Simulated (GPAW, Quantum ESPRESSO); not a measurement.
Consider CaTiO3 (perovskite at 1598 K, I4/mcm).

```xyz
10
Lattice="-2.7492 2.7492 3.8914 2.7492 -2.7492 3.8914 2.7492 2.7492 -3.8914" Properties=species:S:1:pos:R:3 pbc="T T T"
Ti    0.0000    0.0000    3.8914
Ti    0.0000    0.0000    0.0000
Ca    2.7492    0.0000    1.9457
Ca    0.0000    2.7492    1.9457
O     1.2558    1.4934    3.8914
O     1.4934   -1.2558    3.8914
O     1.4934    1.2558    0.0000
O     1.2558    4.0050    0.0000
O     0.0000    0.0000    5.8371
O     0.0000    0.0000    1.9457
```

Absorber: atom 5, with 2 Ti at 1.95 Å (bent, 170°, site symmetry m2m). Method: Quantum ESPRESSO XSpectra, LDA, full core hole (charged cell), 10-atom cell with 5.5 Å between holes, 6×6×6 k points, dipole transitions, Lorentzian half width 0.3 eV up to 4 eV, rising linearly to 2.5 eV at 25 eV (counted from xe0, 0.8 eV below the zero used here).

What does the O K edge look like?

Main maxima up to 24 eV above the zero (height): 1.4 eV (1.47), 4.8 eV (2.18), 13.5 eV (1.28) and 20.5 eV (0.82). A K edge sees empty p states; the first features are O p mixed into the empty d states of the Ti neighbours, and the broad ones above probably into the cations' higher empty bands. The total-energy difference plus the lowest empty eigenvalue puts the zero at 533.21 eV. One term is added: -8.83 eV, since the hole is spin-paired here and a spin-polarised one costs that much less in the free atom (computed apart). The photon energy is then 524.38 eV. The functional and the charged cell's background leave an error in such absolute values: in the free atom LDA prices this hole 4.1 eV below PBE (computed apart), and PBE is itself good to a few eV.

The O K spectrum (energy from the lowest empty level; intensity scaled to a mean of 1 over the first 20 eV; the points at xe0, where the cut of filled states can leave a spike, are interpolated; polarised curves are means over the symmetry-equivalent atoms):

```tsv
E (eV)	isotropic	ε ⊥ c	ε ∥ c
-2.00	0.04	0.04	0.04
-1.25	0.06	0.05	0.07
-0.50	0.10	0.09	0.12
0.25	0.29	0.25	0.38
1.00	0.99	0.81	1.37
1.75	1.12	0.91	1.53
2.50	0.58	0.61	0.53
3.25	1.04	1.37	0.39
4.00	1.43	1.59	1.11
4.75	2.18	2.35	1.83
5.50	1.51	1.68	1.15
6.25	0.88	0.96	0.74
7.00	0.75	0.70	0.85
7.75	0.80	0.69	1.02
8.50	0.85	0.73	1.09
9.25	0.96	0.83	1.21
10.00	1.01	0.90	1.21
10.75	1.00	0.95	1.10
11.50	1.04	1.06	0.98
12.25	1.14	1.27	0.87
13.00	1.25	1.48	0.79
13.75	1.27	1.53	0.74
14.50	1.15	1.36	0.74
15.25	0.97	1.08	0.74
16.00	0.83	0.87	0.75
16.75	0.76	0.75	0.78
17.50	0.74	0.69	0.84
18.25	0.75	0.67	0.91
19.00	0.77	0.68	0.97
19.75	0.81	0.71	1.01
20.50	0.82	0.73	1.01
21.25	0.81	0.73	0.96
22.00	0.77	0.72	0.87
22.75	0.73	0.70	0.78
23.50	0.68	0.67	0.71
24.25	0.64	0.64	0.66
25.00	0.61	0.61	0.62
25.75	0.59	0.59	0.61
26.50	0.59	0.58	0.61
27.25	0.60	0.59	0.61
28.00	0.61	0.60	0.63
28.75	0.63	0.62	0.64
29.50	0.64	0.64	0.65
30.25	0.65	0.65	0.66
31.00	0.67	0.67	0.67
31.75	0.68	0.68	0.68
```

The crystal has 2 inequivalent O sites and not all are shown here, while a measurement adds them all. The holes are only 5.5 Å apart, so the shape is probably not converged with cell size; no larger cell was run here. The structure is a published determination, not relaxed.

What the underlying runs cost (LDA, CaTiO3, 10 atoms, cutoff 52 Ry), on shared hosts:

| program | run | k-mesh | core hole | hardware | wall time |
| --- | --- | --- | --- | --- | --- |
| Quantum ESPRESSO's pw.x | SCF | 7×7×7 | – | 4 MPI ranks of Arm Neoverse V2 | 2.5 min |
| Quantum ESPRESSO's pw.x | SCF | 5×5×5 | FCH | 4 MPI ranks of Arm Neoverse V2 | 69 s |
| Quantum ESPRESSO's xspectra.x | a stored spectrum broadened anew | 6×6×6 | FCH | 1 thread of Arm Neoverse V2 | 5.3 s |

Each time is that of one step. Some steps read the files of earlier runs, which need not all be listed here.

[Banner, clock and machine lines of the logs are left out without a mark of their own.]

[Logs are printed without paths, hosts, clocks, repeated set-up lines and the standing remarks that a program may print on its own settings, such as how far it seeks lower states.]

[Hosts, paths, dates, database ids (printed as entryN), source tags and the programs' standing remarks are cut or masked in the printed files.]

[Lists of maxima count a maximum above −3 eV only where it reaches 4 % of the highest in the window and stands out from its surroundings by 2 % of it (1.5 % where it reaches 55 %); shoulders and weaker maxima are passed over, and of the rest the first, up to two pre-edge ones and the few strongest are named.]

[This study's Quantum ESPRESSO runs used version 7.5.]
